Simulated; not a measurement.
# SrSi2 with S on a Si site: unfolded bands, part 3 of 4

Wanted: the spectral function A(k,E) of SrSi2 with S on a Si site along the parent's path.

DFT, LDA, plane-wave PAW, default files, scalar-relativistic.

So far. Step 2 (The host crystal): At this lattice the functional leaves a pressure of -3.1 GPa, which narrows the bands against the functional's own equilibrium. At the Fermi level the DOS is 1.86 states/eV a cell.

### Step 4. Unfolding onto the small cell (continued)

Peaks of A(k,E) at the labelled points: for each region the eleven nearest the zero at most, each over 6 % of that point's highest, less those above the energy where the solved bands run out; weight and spread sum the levels within three half widths or 0.3 eV, so near peaks share levels. Peaks of the spectral function, the first 40 of 66 rows:

```
point  weight on  E (eV)  A (1/eV)  weight near the peak  rms spread of levels (eV)
    Γ      total   -4.32     0.765                 0.357                        0.1
    Γ      total    -3.4     3.247                 1.779                      0.149
    Γ      total   -2.62     2.134                 1.579                      0.174
    Γ      total    -2.1     4.015                 2.973                      0.171
    Γ      total   -1.18     1.561                 1.121                      0.185
    Γ      total   -0.88     1.527                 1.001                      0.159
    Γ      total    0.46     2.998                 1.502                      0.067
    Γ      total    1.08     1.967                 0.762                      0.065
    Γ      total     1.7     3.062                 1.843                       0.17
    Γ      total    2.64     5.648                 3.829                      0.164
    Γ      total    3.28     2.235                 1.591                      0.245
    X      total    -5.1     0.276                  0.17                      0.323
    X      total   -4.06     2.974                 1.377                      0.053
    X      total   -3.48     1.301                 0.572                      0.135
    X      total   -2.86     1.197                 0.546                      0.142
    X      total   -2.22     4.094                 3.009                      0.195
    X      total   -0.76     0.443                  0.21                      0.143
    X      total   -0.02     0.318                  0.18                       0.21
    X      total    1.52     2.122                 1.558                      0.175
    X      total    2.18     1.191                 0.576                      0.152
    X      total    2.94     2.201                  1.39                      0.154
    X      total     3.6     1.043                 0.685                      0.173
    P      total    -5.4     0.211                 0.079                      0.153
    P      total   -4.62     0.842                 0.289                      0.016
    P      total   -4.08     2.254                 1.409                       0.19
    P      total   -3.66      1.71                 1.957                      0.292
    P      total    -2.4     3.135                  1.79                      0.154
    P      total   -1.66     3.019                 1.853                      0.134
    P      total    0.18     0.685                 0.336                      0.081
    P      total    1.26     2.377                 1.472                      0.123
    P      total     1.9     0.624                 0.306                      0.222
    P      total    2.48     0.361                  0.18                      0.202
    P      total    2.96     0.422                 0.222                      0.232
    N      total   -3.46     3.728                 2.531                      0.183
    N      total    -2.4     0.533                  0.16                      0.167
    N      total    -1.7     1.177                 0.723                       0.19
    N      total   -0.88     2.939                 2.344                      0.216
    N      total   -0.54      2.69                 2.731                      0.256
    N      total    0.12     1.604                 1.223                      0.238
    N      total    0.58     0.832                  0.39                      0.114
```

The DOS has structure finer than the step of the table below, so its rows give means over 1 eV, whole bins alone (the curve runs from -19.2 to 3.33 eV). Peaks (eV: height): total -17.2: 110; Si 3p -3.6: 12.8, -2.9: 9.20, -1.7: 13.8, 2.2: 5.50; Si 3s -10.0: 6.87, -9.2: 6.12, -8.0: 4.31, -6.0: 2.10; S 3p -4.5: 3.95, -3.2: 1.00.

* holds the states left over by the projection beside any projected weight of its own. The DOS by E, zero at the Fermi level; means over each step; 7 of 9 lines; values in states/eV/cell:

```
E (eV)   total    Si 3p    Si 3s   Sr 4d*     S 3p    Sr 5s   Sr 5p
   -18   0.322  0.00814  0.00340        0   4.7e-4  0.00166       0
   -17    47.7    0.956    0.225        0   0.0370    0.110       0
   -16       0        0        0        0        0        0       0
   -15       0        0        0        0        0        0       0
   -14    2.00    0.201    0.169        0   0.0196   0.0979  0.0948
   -13  6.3e-4   6.3e-5   5.3e-5        0   5.9e-6   2.2e-5  3.7e-5
   -12       0        0        0        0        0        0       0
   -11   0.986   0.0569    0.675  0.00252  0.00192    0.224  0.0175
   -10    6.49    0.892     4.78   0.0243   0.0329    0.522   0.210
    -9    6.16     1.59     4.08   0.0307   0.0960    0.175   0.141
    -8    4.53     1.57     2.57   0.0293    0.157   0.0855  0.0614
    -7    3.96     1.63     2.02   0.0286    0.161   0.0588  0.0432
    -6    4.58     2.32     1.68   0.0336    0.351    0.129  0.0447
    -5    4.57     2.45    0.866   0.0529    0.971    0.175  0.0479
    -4    11.6     8.59    0.630    0.166     1.69    0.403   0.159
    -3    9.44     7.42    0.455    0.221    0.682    0.512   0.124
    -2    12.1     10.0    0.541    0.698    0.277    0.352   0.204
    -1    11.6     8.22     1.37     1.54    0.206    0.187  0.0804
     0    7.42     4.60    0.984     1.41    0.197    0.166  0.0249
     1    10.4     4.74     1.76     3.18    0.162    0.476  0.0290
     2    14.0     4.98     1.60     5.81    0.192     1.38  0.0272
```

Simulated valence spectra by photon energy, shown to 13 eV, since a deeper line would dwarf them at some energies; the 100 % can be that line's tail at the edge; this run's widths, added to any smearing of the DOS itself: Gaussian 0.2 eV, Lorentzian 0.2 eV plus 0.08 an eV of depth. Intensity against binding energy, zero at the Fermi level; values in % of the maximum within 13 eV:

```
binding energy (eV)  21.2 eV  60 eV  1486.7 eV  5950 eV
                 -1     3.56   3.69       5.14     4.13
                  0     45.8   32.0       29.6     19.7
                  1     99.6   84.9       67.8     43.6
                  2     67.1   86.8       50.9     28.9
                  3     57.8   75.9       48.1     30.6
                  4     69.7   81.0       53.8     32.9
                  5     38.5   42.2       42.6     33.1
                  6     25.9   42.3       54.1     48.1
                  7     19.7   39.4       59.6     55.6
                  8     20.7   45.6       75.5     72.4
                  9     21.2   52.3       94.6     92.8
                 10     18.0   47.9       96.7     97.3
                 11     6.34   18.6       50.0     49.9
                 12        -   9.37       40.4     39.0
```

Maxima picked by a test of local sharpness, so broad peaks and shoulders can be missing; peaks within 0.45 eV of a curve's cut are left out. Valence peaks, by row:

```
photon energy (eV)  binding energy (eV)  height (% of the maximum within 13 eV)  main shell  its share (%)
              21.2                  9.1                                   21.26       Si 3s          60.72
              21.2                  7.7                                   21.32       Si 3s          44.64
              21.2                 4.35                                   78.25        S 3p          68.94
              21.2                 2.95                                   58.12        S 3p          38.72
              21.2                 1.05                                     100      Sr 4d*          65.52
                60                 17.1                                   122.7       Sr 4p          95.44
                60                13.95                                   20.56        S 3s          47.26
                60                  9.2                                   53.09       Si 3s          73.87
                60                  7.8                                   46.29       Si 3s          62.56
                60                 5.55                                   46.52       Si 3p          48.53
                60                  3.7                                   86.75       Si 3p          79.67
                60                  2.9                                    76.7       Si 3p          79.58
                60                 1.65                                     100       Si 3p          84.27
              1487                 17.1                                    1183       Sr 4p          99.48
              1487                 9.75                                     100       Si 3s          78.52
              1487                 7.95                                   75.67       Si 3s          76.09
              1487                  5.8                                   55.01       Si 3s          65.79
              1487                  4.3                                   54.63       Si 3s           31.9
              1487                  2.9                                   48.54       Si 3p          40.45
              1487                 1.15                                   68.74       Si 3s          41.01
              5950                 17.1                                    1102       Sr 4p          99.47
              5950                 9.75                                     100       Si 3s          79.47
              5950                 7.95                                   72.44       Si 3s          80.45
              5950                  5.9                                   48.29       Si 3s          76.62
              5950                 4.35                                   34.31       Si 3s          51.93
              5950                  2.9                                   31.03       Si 3s          41.43
              5950                  1.1                                   43.79       Si 3s          66.03
```

Shapes are the site's partial DOS without matrix elements, which overweights lines from ligand s bands. The intensity by emission energy less the core level's binding energy, zero at the Fermi level; read off at these points; 7 of 10 lines; values in % of the unpolarised maximum:

```
emission energy less the core level's binding energy (eV)  Si K-beta  Si K-beta, E along x  Si K-beta, E along y  Si K-beta, E along z  Si L2,3  S K-beta  S K-beta, E along x
                                                    -19.0       1.09                  1.08                  1.07                  1.13    0.907     0.507                0.497
                                                    -18.0       2.44                  2.46                  2.41                  2.45     1.94     0.915                0.933
                                                    -17.0       3.85                  3.88                  3.80                  3.87     3.26      1.24                 1.30
                                                    -16.0       2.15                  2.06                  2.03                  2.36     1.98     0.893                0.829
                                                    -15.0       1.55                  1.28                  1.26                  2.11     2.25     0.907                0.656
                                                    -14.0       1.96                  1.31                  1.23                  3.34     4.47      1.28                0.684
                                                    -13.0       1.79                  1.30                  1.33                  2.74     4.58      1.25                0.807
                                                    -12.0       2.13                  1.64                  1.79                  2.95     8.11      1.44                 1.04
                                                    -11.0       4.02                  3.01                  3.36                  5.69     30.4      2.26                 1.51
                                                    -10.0       9.43                  6.63                  7.85                  13.8     94.3      4.43                 2.46
                                                     -9.0       14.6                  9.47                  12.3                  22.0     93.6      8.06                 3.95
                                                     -8.0       17.4                  11.6                  14.7                  25.9     70.6      12.5                 6.56
                                                     -7.0       19.7                  14.6                  17.4                  26.9     54.0      16.7                 12.2
                                                     -6.0       26.0                  20.9                  23.9                  33.3     44.9      30.6                 29.0
                                                     -5.0       35.2                  29.3                  34.9                  41.5     25.8      66.5                 79.4
                                                     -4.0       73.2                  67.2                  71.4                  81.1     18.5      88.2                 97.4
                                                     -3.7       81.6                  77.5                  80.7                  86.7     15.9      71.8                 71.7
                                                     -3.0       80.5                  86.4                  81.2                  74.0     14.6      51.9                 34.7
                                                     -2.0       95.8                   131                   110                  46.4     14.5      26.8                 28.2
                                                     -1.7       99.9                   139                   117                  43.5     22.8      23.0                 28.2
                                                     -1.0       83.3                   107                  99.9                  43.0     36.9      17.9                 28.4
                                                      0.0       34.2                  40.7                  39.5                  19.1     14.3      10.0                 17.0
                                                      1.0       6.43                  7.68                  7.26                  4.06    0.873      2.89                 3.78
```

Sums over each group's atoms; left-over states aren't shared out by site. Site centres, by row:

```
group  element  shell  occupied states  centre of occupied part (eV)  centre up to the window's top (eV)
   Sr       Sr     5s             3.11                        -6.192                              -1.423
   Sr       Sr     4p            46.59                        -17.13                              -17.13
   Sr       Sr     5p            1.242                        -6.169                              -5.653
   Si       Si     3s            20.52                        -7.473                              -5.714
   Si       Si     3p            48.46                        -3.661                              -2.355
    S        S     3s            1.791                        -12.46                               -11.6
    S        S     3p            4.778                        -4.419                              -3.765
```

Window up to 3.3 eV. Shell moments, by row:

```
element  shell  occupied states an atom  centre of occupied part (eV)  rms width of occupied part (eV)  centre up to the window's top (eV)  rms width up to the window's top (eV)
      S     3s                    1.791                        -12.46                            3.503                               -11.6                                  4.788
      S     3p                    4.778                        -4.419                            2.162                              -3.765                                  2.791
     Si     3s                    1.368                        -7.473                             3.13                              -5.714                                  4.585
     Si     3p                     3.23                        -3.661                            3.096                              -2.355                                  3.572
     Sr     5s                   0.3888                        -6.192                             4.21                              -1.423                                  5.125
     Sr     4p                    5.824                        -17.13                           0.1551                              -17.13                                 0.1551
     Sr     5p                   0.1552                        -6.169                            3.878                              -5.653                                  4.229
     Sr    4d*                   0.4359                         -1.64                            1.708                               1.639                                  1.766
```

Electrostatic potential energy in the bc plane at fractional x = 0.084, through the centre, with atoms of Sr and Si and S within 0.45 Å of it. With pseudopotentials it is smooth inside the atoms' cores, unlike the true potential.

Ten even steps from '_' (-58 eV) to '@' (11 eV), each cell a mean:
```
__..**%%@@@@@@@@@@@@@@%%%%@@@@@@@@%%##++++##@@@@@@%%**..
==**%%@@@@@@@@@@@@%%**++**%%@@@@@@@@@@%%%%@@@@@@@@@@##++
%%%%@@@@@@@@@@@@%%==____::##@@@@@@@@@@@@@@@@@@@@@@@@@@%%
@@@@@@@@@@@@@@@@##::____::##@@@@@@@@@@%%%%@@@@@@@@@@@@@@
@@@@@@@@@@@@@@@@##==..::++%%@@@@@@@@%%%%%%%%@@@@@@@@@@@@
@@@@@@@@@@@@@@@@%%######%%@@@@@@@@@@@@%%%%@@%%%%%%%%@@@@
@@@@@@@@@@@@@@@@@@@@@@@@@@@@@@@@@@@@@@@@@@%%++--==**%%@@
@@%%@@@@@@@@@@@@@@@@@@@@@@@@@@@@@@@@@@@@%%**::__..++%%@@
@@@@@@%%**++**%%@@@@@@@@@@@@@@@@@@@@@@@@%%++..__::**@@@@
@@@@@@**======**@@@@@@@@@@%%%%%%%%@@@@@@@@##++==**%%@@@@
@@@@%%++======##@@@@@@@@%%**--++##%%@@@@@@@@%%%%@@@@@@@@
@@@@@@##====**%%@@@@@@%%++______++%%@@@@@@@@@@@@@@@@@@@@
@@@@@@@@%%%%@@@@@@@@@@%%==____..**%%@@@@@@@@@@@@%%%%%%%%
%%@@@@@@@@@@@@@@@@@@@@%%**::::++%%@@@@@@@@@@@@%%**==++##
%%@@@@@@@@@@@@@@@@@@@@@@%%##%%%%@@@@@@@@@@@@%%**::____++
%%@@@@@@@@@@@@@@@@@@@@@@@@@@@@@@@@@@@@@@@@@@%%++____..**
@@@@@@@@@@@@@@@@@@@@@@@@@@@@@@@@@@@@@@@@@@@@%%##++==**%%
@@@@@@@@@@@@@@@@@@%%%%%%@@@@@@@@@@@@@@@@@@@@@@%%%%%%%%@@
@@@@@@@@@@@@@@%%**==--**%%@@@@%%%%@@@@@@@@@@@@@@@@@@@@@@
@@@@@@@@@@@@@@##--____==%%@@@@%%%%%%@@@@@@@@@@@@@@@@@@@@
@@@@@@@@@@@@@@**::__..++%%@@@@%%%%@@@@%%%%%%@@@@@@@@@@@@
%%%%%%@@@@@@@@%%++==++%%@@@@@@@@@@@@##==--==##@@@@@@@@@@
==++##%%@@@@@@@@%%%%@@@@@@@@@@@@@@%%==____::**@@@@@@%%##
____++%%@@@@@@@@@@@@@@@@@@@@@@@@@@%%--__..--##@@@@%%##::
```
Columns run along b (9.8 Å; values clipped at the 3rd and 97th percentile), rows up along c (9.8 Å). Atoms in or near the plane, at fractional coordinates: Sr at (0.49, 0.50), Sr at (0.37, 0.86), Si at (0.34, 0.16), Si at (0.83, 0.66), S at (0.18, 0.57), Si at (0.71, 0.04).

Valence density in the bc plane at fractional x = 0.084, through the centre, with atoms of Sr and Si and S within 0.45 Å of it. It is the smooth field of the valence electrons, not physical close to the nuclei.

Ten even steps from '0' (0.0 e/Å³) to '9' (2.7 e/Å³), each cell a mean:
```
9730000000000000001111000037
5310000001343100001110000014
1000000014886200000100000001
0000000027997200000100000000
0000000015763100000111000000
0000000001220000000111111000
0000000000000000000011111110
0001111000000000000011000110
0012333200000000000001000110
0013323310000011000001111000
0013323210001354200000000000
0013332100014898410000000000
0001111000015998300000000110
0000000000013664100000013442
0000000000001110000000037874
0000000000000000000000037973
0000000000000000000000024531
0000000011100000000000001100
0000000111111000000000000000
0000000110011100110000000000
0000000100011000111110000000
1100000111110000011101100000
4420000000000000011000100002
9841000000000000011001100026
```
Columns run along b (9.8 Å), rows up along c (9.8 Å). Atoms in or near the plane, at fractional coordinates: Sr at (0.49, 0.50), Sr at (0.37, 0.86), Si at (0.34, 0.16), Si at (0.83, 0.66), S at (0.18, 0.57), Si at (0.71, 0.04).

Cost of the run (SCF, states at listed k-points and DOS, LDA, Sr8Si15S, 24 atoms, k-mesh 6×6×6, cutoff 420 eV): 4.3 min of wall time on 4 threads of Arm Neoverse V2, shared host.

(Continued in part 4 of 4.)

[Logs are printed without paths, hosts, clocks, repeated set-up lines and the standing remarks that a program may print on its own settings, such as how far it seeks lower states.]

[Hosts, paths, dates, database ids (printed as entryN), source tags and the programs' standing remarks are cut or masked in the printed files.]

[Maps of the electrostatic potential energy from the program leave out the sawtooth potential of an applied field or a dipole correction, so their vacuum need not be flat; work functions include it.]
